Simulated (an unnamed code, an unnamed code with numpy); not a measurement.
# NaC: band edges against volume, part 4 of 4

Wanted: the band edges of NaC over a range of volumes.

unnamed code; DFT PBE, scalar-relativistic, plane waves, PAW.

So far, gap on the ground-state mesh (eV): step 2 (tight relaxation) 3.50; step 5 (effective masses, V/V0 1.06) 3.54; step 8 (effective masses, V/V0 1.03) 3.52; step 11 (curvature at the band edges, V/V0 0.97) 3.48; step 14 (effective masses, V/V0 0.94) 3.45.

## 15. Another volume, V/V0 0.9

The next volume of the series.

The cell differs from the one that the last finished run ended in (a 4.587 → 4.516 Å, b 4.587 → 4.516 Å, c 4.587 → 4.516 Å, α 127.5 → 127.0°, β 108.6 → 109.0°).

input.yaml

```yaml
crystal:
  lattice:
    - [-2.0151520977, 2.6217510373, 3.0754054217]
    - [2.0151520977, -2.6217510373, 3.0754054217]
    - [2.0151520977, 2.6217510373, -3.0754054217]
  atoms:
    - { symbol: Na, position: [0.7551456371, 0.7551456371, 0.0] }
    - { symbol: Na, position: [0.2448543629, 0.2448543629, 0.0] }
    - { symbol: C, position: [0.6161670948, 0.0, 0.6161670948] }
    - { symbol: C, position: [0.3838329052, 0.0, 0.3838329052] }
kpoints:
  mp_grid: { grid: [8, 8, 8] }
hamiltonian:
  xc: pbe
scf:
  occupations: { method: gaussian, width: 0.02 }
output:
  forces: true
  stress: true
  eigenvalues: true
relax:
  adjacent_minimum: "off"
  f_tol: 0.001
  max_steps: 60
  cell: { stress_tol: 0.02, fix: [volume] }
```

Launch:

```console
> dft run input.yaml --threads 4 --pin off --max-ram 8192MiB --backend cpu --events-out ev --progress --plain --runs-dir out
```

Numbers of over 12 decimals in the logs are rounded to 6 here.

Log:

```text
[...]
Crystal: 4 atoms, lattice volume = 64.992 Å³
Basis set: ecut = 420 eV, 1285 PW (Γ), exchange–correlation on 64×64×64 points (8 copies of the dense FFT grid, shifted against one another)
Bands: 17, of which v1, the nominal top of the filled ones, is band 13 counted from 1 (12 counted from 0)
Symmetry: 8 space group operations
[...]
k-points: 95 of 512
[...]
cell:  # Å, volume = 64.9923 Å³
    - [-1.986721, 2.653278, 3.082350]
    - [1.986721, -2.653278, 3.082350]
    - [1.986721, 2.653278, -3.082350]
  atoms:
    - { symbol: Na, position: [0.756914, 0.756914, 0] }
    - { symbol: Na, position: [0.243086, 0.243086, 0] }
    - { symbol: C, position: [0.618463, 1.4101583678501628e-19, 0.618463] }
    - { symbol: C, position: [0.381537, 1.4101583678501536e-19, 0.381537] }
[key lines of the parts left out:]
SCF converged after 6 iterations
Free energy (F): -3473.754977 eV
Fermi energy:    3.666651 eV
P = ⅓ Tr σ = 3.7761 GPa (37.761 kbar)
```

Run time: 16 s. Hardware: 4 threads of Intel Xeon Platinum 8259CL at 2.50GHz (Skylake/Cascade Lake), shared host; peak memory 0.48 GiB.

The relaxation ends with a largest force component of 1.2e-4 eV/Å.

## 16. Band mesh and path, V/V0 0.9

input.yaml

```yaml
crystal:
  lattice:
    - [-1.9867211472, 2.6532778417, 3.0823504207]
    - [1.9867211472, -2.6532778417, 3.0823504207]
    - [1.9867211472, 2.6532778417, -3.0823504207]
  atoms:
    - { symbol: Na, position: [0.7569136316, 0.7569136316, 0.0] }
    - { symbol: Na, position: [0.2430863684, 0.2430863684, 0.0] }
    - { symbol: C, position: [0.6184633407, 0.0, 0.6184633407] }
    - { symbol: C, position: [0.3815366593, 0.0, 0.3815366593] }
kpoints:
  mp_grid: { grid: [8, 8, 8] }
  band_path:
    path:
      - [[0.0, 0.0, 0.0], [0.5, 0.5, -0.5], [0.35386036, 0.64613964, -0.35386036]]
      - [[-0.35386036, 0.35386036, 0.35386036], [0.0, 0.0, 0.0], [0.43524285, -0.43524285, 0.43524285]]
      - [[0.56475715, 0.43524285, -0.43524285], [0.5, 0.5, -0.5]]
      - [[0.0, 0.0, 0.0], [0.0, 0.5, 0.0], [0.25, 0.25, 0.25], [0.5, 0.0, 0.0], [0.0, 0.0, 0.0], [0.0, 0.0, 0.5], [0.25, 0.25, 0.25]]
    npoints: 8
hamiltonian:
  xc: pbe
scf:
  occupations: { method: gaussian, width: 0.01 }
  n_extra_bands: 10
output:
  eigenvalues: true
  boltztrap: { nscf_kmesh: [12, 12, 12] }
checkpoint:
  read: start.run
  write: ck
  compress: false
  write_wavefunctions: false
  write_every: 100000
```

Log:

```text
[...]
Crystal: 4 atoms, lattice volume = 64.992 Å³
Basis set: ecut = 420 eV, 1277 PW (Γ)
Bands: 23, of which v1, the nominal top of the filled ones, is band 13 counted from 1 (12 counted from 0)
Symmetry: 8 space group operations
[...]
k-points: 95 of 512
[...]
--- Band table (eV; the first three rows and the last of 95) ---
  k-point 0: bands = [... 9 lower, -0.7356, 0.2788, 1.1348, 1.3046, 6.2986, 7.8805, 8.2243, 11.5931, ... 6 higher]
  k-point 1: bands = [... 9 lower, -0.9028, 0.4332, 1.0784, 1.3158, 6.4018, 7.4752, 8.3391, 11.5829, ... 6 higher]
  k-point 2: bands = [... 9 lower, -1.1437, 0.4902, 0.9532, 1.5131, 6.5121, 6.6197, 8.8580, 11.9005, ... 6 higher]
  k-point 94: bands = [... 9 lower, -1.3251, -0.0738, 1.0668, 1.4636, 7.9871, 8.8237, 8.8414, 9.5482, ... 6 higher]
[key lines of the parts left out:]
SCF converged after 2 iterations
Free energy (F): -3473.754827 eV
Fermi energy:    3.666703 eV
```

Wall time 6.7 s (4 threads); peak memory 0.5 GiB; 25 s of CPU time.

## 17. Curvature at the band edges, V/V0 0.9

input.yaml, the sections that differ from step 16:

```yaml
kpoints:
  mp_grid: { grid: [8, 8, 8] }
output:
  eigenvalues: true
  eigenstates:
    kpoints:
      - [0.0, 0.0, -0.5]
      - [-0.002529572, 0.002529572, -0.497470428]
      - [0.003378258, -0.003378258, -0.496621742]
      - [0.00392457, 0.00392457, -0.50392457]
      - [0.000600112, -0.000600112, -0.495822533]
      - [-0.004177467, 0.004177467, -0.500600112]
      - [0.000986413, 0.004563768, -0.500986413]
      - [-0.004563768, -0.000986413, -0.495436232]
      [... 151 more points cut here ...]
# crystal, hamiltonian, scf, checkpoint: as in step 16
```

Log:

```text
[...]
Crystal: 4 atoms, lattice volume = 64.992 Å³
Basis set: ecut = 420 eV, 1277 PW (Γ)
Bands: 23, of which v1, the nominal top of the filled ones, is band 13 counted from 1 (12 counted from 0)
Symmetry: 8 space group operations
[...]
k-points: 95 of 512
[...]
--- Band table (eV; the first three rows and the last of 95) ---
  k-point 0: bands = [... 9 lower, -0.7356, 0.2788, 1.1348, 1.3046, 6.2986, 7.8805, 8.2243, 11.5931, ... 6 higher]
  k-point 1: bands = [... 9 lower, -0.9028, 0.4332, 1.0784, 1.3158, 6.4018, 7.4752, 8.3391, 11.5829, ... 6 higher]
  k-point 2: bands = [... 9 lower, -1.1437, 0.4902, 0.9532, 1.5131, 6.5121, 6.6197, 8.8580, 11.9005, ... 6 higher]
  k-point 94: bands = [... 9 lower, -1.3251, -0.0738, 1.0668, 1.4636, 7.9871, 8.8237, 8.8414, 9.5482, ... 6 higher]
[key lines of the parts left out:]
SCF converged after 2 iterations
Free energy (F): -3473.754827 eV
Fermi energy:    3.666703 eV
```

Elapsed: 3.6 s, on 4 threads; peak memory 0.46 GiB; 13 s of CPU time.

At V/V0 = 0.9 the gap is 3.41 eV, from W to T, against 3.45 eV (W to T) at 0.94.

## 18. Another volume, V/V0 0.85

The next volume of the series.

The cell differs from the one that the last finished run ended in (a 4.526 → 4.431 Å, b 4.526 → 4.431 Å, c 4.526 → 4.431 Å, α 127.9 → 127.0°, β 108.2 → 109.0°).

input.yaml

```yaml
crystal:
  lattice:
    - [-1.9771212461, 2.5722721794, 3.0173649953]
    - [1.9771212461, -2.5722721794, 3.0173649953]
    - [1.9771212461, 2.5722721794, -3.0173649953]
  atoms:
    - { symbol: Na, position: [0.7551456371, 0.7551456371, 0.0] }
    - { symbol: Na, position: [0.2448543629, 0.2448543629, 0.0] }
    - { symbol: C, position: [0.6161670948, 0.0, 0.6161670948] }
    - { symbol: C, position: [0.3838329052, 0.0, 0.3838329052] }
kpoints:
  mp_grid: { grid: [8, 8, 8] }
hamiltonian:
  xc: pbe
scf:
  occupations: { method: gaussian, width: 0.02 }
output:
  forces: true
  stress: true
  eigenvalues: true
relax:
  adjacent_minimum: "off"
  f_tol: 0.001
  max_steps: 60
  cell: { stress_tol: 0.02, fix: [volume] }
```

Log:

```text
[...]
Crystal: 4 atoms, lattice volume = 61.382 Å³
Basis set: ecut = 420 eV, 1201 PW (Γ), exchange–correlation on 60×60×60 points (8 copies of the dense FFT grid, shifted against one another)
Bands: 17, of which v1, the nominal top of the filled ones, is band 13 counted from 1 (12 counted from 0)
Symmetry: 8 space group operations
[...]
k-points: 95 of 512
[...]
cell:  # Å, volume = 61.3816 Å³
    - [-1.931530, 2.621159, 3.030981]
    - [1.931530, -2.621159, 3.030981]
    - [1.931530, 2.621159, -3.030981]
  atoms:
    - { symbol: Na, position: [0.758425, 0.758425, 0] }
    - { symbol: Na, position: [0.241575, 0.241575, 0] }
    - { symbol: C, position: [0.619649, 1.4372834233502578e-19, 0.619649] }
    - { symbol: C, position: [0.380351, 1.4372834233502578e-19, 0.380351] }
[key lines of the parts left out:]
SCF converged after 6 iterations
Free energy (F): -3473.639950 eV
Fermi energy:    4.022749 eV
P = ⅓ Tr σ = 6.5540 GPa (65.540 kbar)
```

The job ended after 18 s (4 threads; peak memory 0.46 GiB).

The relaxation ends with a largest force component of 5.8e-4 eV/Å.

## 19. Bands over the whole zone, V/V0 0.85

input.yaml

```yaml
crystal:
  lattice:
    - [-1.9315300848, 2.6211593506, 3.030980695]
    - [1.9315300848, -2.6211593506, 3.030980695]
    - [1.9315300848, 2.6211593506, -3.030980695]
  atoms:
    - { symbol: Na, position: [0.7584249162, 0.7584249162, 0.0] }
    - { symbol: Na, position: [0.2415750838, 0.2415750838, 0.0] }
    - { symbol: C, position: [0.6196490905, 0.0, 0.6196490905] }
    - { symbol: C, position: [0.3803509095, 0.0, 0.3803509095] }
kpoints:
  mp_grid: { grid: [8, 8, 8] }
  band_path:
    path:
      - [[0.0, 0.0, 0.0], [0.5, 0.5, -0.5], [0.35152585, 0.64847415, -0.35152585]]
      - [[-0.35152585, 0.35152585, 0.35152585], [0.0, 0.0, 0.0], [0.43696509, -0.43696509, 0.43696509]]
      - [[0.56303491, 0.43696509, -0.43696509], [0.5, 0.5, -0.5]]
      - [[0.0, 0.0, 0.0], [0.0, 0.5, 0.0], [0.25, 0.25, 0.25], [0.5, 0.0, 0.0], [0.0, 0.0, 0.0], [0.0, 0.0, 0.5], [0.25, 0.25, 0.25]]
    npoints: 8
hamiltonian:
  xc: pbe
scf:
  occupations: { method: gaussian, width: 0.01 }
  n_extra_bands: 10
output:
  eigenvalues: true
  boltztrap: { nscf_kmesh: [12, 12, 12] }
checkpoint:
  read: start.run
  write: ck
  compress: false
  write_wavefunctions: false
  write_every: 100000
```

Log:

```text
[...]
Crystal: 4 atoms, lattice volume = 61.382 Å³
Basis set: ecut = 420 eV, 1205 PW (Γ)
Bands: 23, of which v1, the nominal top of the filled ones, is band 13 counted from 1 (12 counted from 0)
Symmetry: 8 space group operations
[...]
k-points: 95 of 512
[...]
--- Band table (eV; the first three rows and the last of 95) ---
  k-point 0: bands = [... 9 lower, -0.3802, 0.5857, 1.4874, 1.7135, 6.6433, 8.3276, 8.9261, 12.2716, ... 6 higher]
  k-point 1: bands = [... 9 lower, -0.5619, 0.7588, 1.4282, 1.7139, 6.7561, 7.9124, 9.0068, 12.2901, ... 6 higher]
  k-point 2: bands = [... 9 lower, -0.8135, 0.8267, 1.2980, 1.8984, 6.9016, 6.9973, 9.5019, 12.6510, ... 6 higher]
  k-point 94: bands = [... 9 lower, -1.0135, 0.1950, 1.4767, 1.8095, 8.4848, 9.2766, 9.3229, 10.2788, ... 6 higher]
[key lines of the parts left out:]
SCF converged after 2 iterations
Free energy (F): -3473.639770 eV
Fermi energy:    4.022848 eV
```

Elapsed: 6.4 s, on 4 threads; peak memory 0.48 GiB.

Electronic bands along the path, in eV, zero at the Fermi level of the run; v1 is the highest filled band, c1 the lowest empty one:

```
     point     v4     v3     v2     v1    c1    c2    c3    c4
         Γ  -4.40  -3.44  -2.54  -2.31  2.62  4.30  4.90  8.25
   halfway  -4.75  -3.84  -2.43  -2.10  3.72  4.75  5.40  6.17
         X  -5.04  -3.83  -2.55  -2.21  4.46  5.25  5.30  6.26
   halfway  -4.96  -3.72  -2.81  -2.17  4.41  4.71  5.11  6.78
        F2  -4.77  -3.45  -3.34  -2.11  3.74  4.32  4.68  7.14
jump to Σ0  -4.77  -3.45  -3.34  -2.11  3.74  4.32  4.68  7.14
   halfway  -4.37  -3.81  -2.71  -2.23  3.04  3.27  4.68  7.88
         Γ  -4.40  -3.44  -2.54  -2.31  2.62  4.30  4.90  8.25
   halfway  -5.24  -3.06  -2.38  -2.06  3.18  4.37  4.38  6.70
        Y0  -5.09  -3.78  -2.53  -2.13  4.42  4.96  5.19  6.20
jump to U0  -5.09  -3.78  -2.53  -2.13  4.42  4.96  5.19  6.20
   halfway  -5.05  -3.82  -2.54  -2.19  4.45  5.17  5.27  6.24
         X  -5.04  -3.83  -2.55  -2.21  4.46  5.25  5.30  6.26
 jump to Γ  -4.40  -3.44  -2.54  -2.31  2.62  4.30  4.90  8.25
   halfway  -4.44  -3.74  -2.58  -2.29  2.84  3.92  5.06  7.96
         R  -4.47  -3.92  -2.68  -2.36  2.36  4.81  5.15  6.67
   halfway  -4.71  -3.79  -2.80  -2.00  2.16  3.91  6.66  6.87
         W  -4.89  -3.59  -2.98  -1.67  2.02  3.52  7.13  7.39
   halfway  -5.17  -3.11  -2.93  -1.79  2.85  3.29  6.25  7.84
         S  -5.40  -2.91  -2.40  -2.09  3.07  4.39  5.08  6.98
   halfway  -5.01  -3.02  -2.38  -2.36  2.93  4.36  4.99  7.22
         Γ  -4.40  -3.44  -2.54  -2.31  2.62  4.30  4.90  8.25
   halfway  -4.84  -3.20  -2.73  -2.12  2.88  2.97  5.48  8.63
         T  -5.02  -3.39  -2.88  -1.71  1.67  3.22  7.57  7.68
   halfway  -4.96  -3.49  -2.94  -1.69  1.84  3.36  7.40  7.50
         W  -4.89  -3.59  -2.98  -1.67  2.02  3.52  7.13  7.39
```

The electronic bands as a text plot (rows in eV, shown from -5.4 to 6.0 only; labels by their first letter):

```
    5.8 |    +                           +     ++          +
    5.3 | ++++++++               ++  ++++        ++      ++
    4.8 |+  +++  ++   +++++++  ++  ++  ++          ++++++
    4.3 |+++ + +++++++   ++++++++++   +  +       +++++++
    3.9 |   +     + +   +      +   +++    +     +       +
    3.4 |  +       + +++     ++            +++++         +  +++++
    2.9 |++         +++++   +      ++++         ++++++  ++++
    2.4 |                +++           +++   ++       ++   +
    2.0 |                                 +++               +  ++
    1.5 |                                                    ++
    1.0 |
    0.5 |
    0.1 |
   -0.4 |
   -0.9 |
   -1.4 |
   -1.8 |                    ****         *******          ******
   -2.3 |*********************************       **********
   -2.8 |       **   ****  **        ****************  **********
   -3.3 |         ***    *** ***             **      ***********
   -3.7 |****************       *************                   *
   -4.2 |*           ******        ***
   -4.7 | ****    ***      **         *******        *******    *
   -5.2 |     ****           ******          ********       ****
         Γ     X F|Σ      Γ     YX|Γ    R   W    S     Γ     T  W
```

On this path the gap is indirect, 3.34 eV, with the valence top at W and the conduction bottom at T. The least direct gap is 3.38 eV.

## 20. Curvature at the band edges, V/V0 0.85

input.yaml, the sections that differ from step 19:

```yaml
kpoints:
  mp_grid: { grid: [8, 8, 8] }
output:
  eigenvalues: true
  eigenstates:
    kpoints:
      - [0.0, 0.0, -0.5]
      - [-0.0024593, 0.0024593, -0.4975407]
      - [0.003337364, -0.003337364, -0.496662636]
      - [0.003859164, 0.003859164, -0.503859164]
      - [0.000620884, -0.000620884, -0.495901139]
      - [-0.004098861, 0.004098861, -0.500620884]
      - [0.000989853, 0.004467829, -0.500989853]
      - [-0.004467829, -0.000989853, -0.495532171]
      [... 151 more points cut here ...]
# crystal, hamiltonian, scf, checkpoint: as in step 19
```

Log:

```text
[...]
Crystal: 4 atoms, lattice volume = 61.382 Å³
Basis set: ecut = 420 eV, 1205 PW (Γ)
Bands: 23, of which v1, the nominal top of the filled ones, is band 13 counted from 1 (12 counted from 0)
Symmetry: 8 space group operations
[...]
k-points: 95 of 512
[...]
--- Band table (eV; the first three rows and the last of 95) ---
  k-point 0: bands = [... 9 lower, -0.3802, 0.5857, 1.4874, 1.7135, 6.6433, 8.3276, 8.9261, 12.2716, ... 6 higher]
  k-point 1: bands = [... 9 lower, -0.5619, 0.7588, 1.4282, 1.7139, 6.7561, 7.9124, 9.0068, 12.2901, ... 6 higher]
  k-point 2: bands = [... 9 lower, -0.8135, 0.8267, 1.2980, 1.8984, 6.9016, 6.9973, 9.5019, 12.6510, ... 6 higher]
  k-point 94: bands = [... 9 lower, -1.0135, 0.1950, 1.4767, 1.8095, 8.4848, 9.2766, 9.3229, 10.2788, ... 6 higher]
[key lines of the parts left out:]
SCF converged after 2 iterations
Free energy (F): -3473.639770 eV
Fermi energy:    4.022848 eV
```

It took 3.6 s on 4 threads; peak memory 0.42 GiB.

Principal masses from central differences at 0.008 and 0.03 1/Å; none where several bands meet, where no mass tensor could be fitted or where the gap at the point is too small for a parabola. Band extrema:

```
      band  point    k1    k2    k3  valleys in the zone  degeneracy  E - E_VBM (eV)  direct gap there (eV)  m1 (m_e)  m2 (m_e)  m3 (m_e)  DOS mass of one valley (m_e)  conductivity mass (m_e)  non-parabolicity (1/eV)
conduction      T     0     0  -0.5                    2           1           3.341                  3.381     0.665     0.732      1.28                         0.855                    0.822                        -
conduction      Γ     0     0     0                    1           1           4.291                   4.93     0.812      1.85      2.33                          1.52                     1.36                        -
   valence      W  0.25  0.25  0.25                    2           1               0                  3.686     0.885      4.81      16.6                          4.13                     2.14                        -
```

At V/V0 = 0.85 the gap is 3.34 eV, from W to T, against 3.41 eV (W to T) at 0.9.

## 21. The series

This step: DFT PBE, scalar-relativistic, plane waves, PAW (unnamed code with numpy post-processing).

Series, by row:

```
V/V0  pressure (GPa)  gap (eV)  VBM  CBM  electron conductivity mass (m_e)  hole conductivity mass (m_e)
1.06           -1.49     3.541    W    T                             0.877                          2.18
1.03            -0.8     3.523    W    T                             0.873                          2.22
0.97            0.93     3.477    W    T                             0.862                          2.11
0.94            2.03      3.45    W    T                             0.847                          2.12
 0.9            3.78     3.407    W    T                              0.84                          2.19
0.85            6.55     3.341    W    T                             0.822                          2.14
```

The gap by pressure:

```
pressure (GPa)  gap (eV)
         -1.49      3.54
         -0.80      3.52
          0.93      3.48
          2.03      3.45
          3.78      3.41
          6.55      3.34
```

## 22. Results

```json
{
 "V/V0, first and last": "1.06 and 0.85",
 "pressure (GPa), first and last": "-1.49 and 6.55",
 "gap (eV), first and last": "3.541 and 3.341",
 "electron conductivity mass (m_e), first and last": "0.877 and 0.822",
 "hole conductivity mass (m_e), first and last": "2.18 and 2.14"
}
```

In words: The gap narrows with pressure over the whole range. A real crystal may change phase within this range. Semilocal functionals usually give gaps that are too small, and light masses that are too light along with them. Principal masses come from a fit over all directions and scatter against single directions by up to about 15 % where the bands are not parabolic.

[Launcher and loader lines and one remark on files are left out of these logs.]

[Logs are printed without paths, hosts, clocks, repeated set-up lines and the standing remarks that a program may print on its own settings, such as how far it seeks lower states.]

[Hosts, paths, dates, database ids (printed as entryN), source tags and the programs' standing remarks are cut or masked in the printed files.]
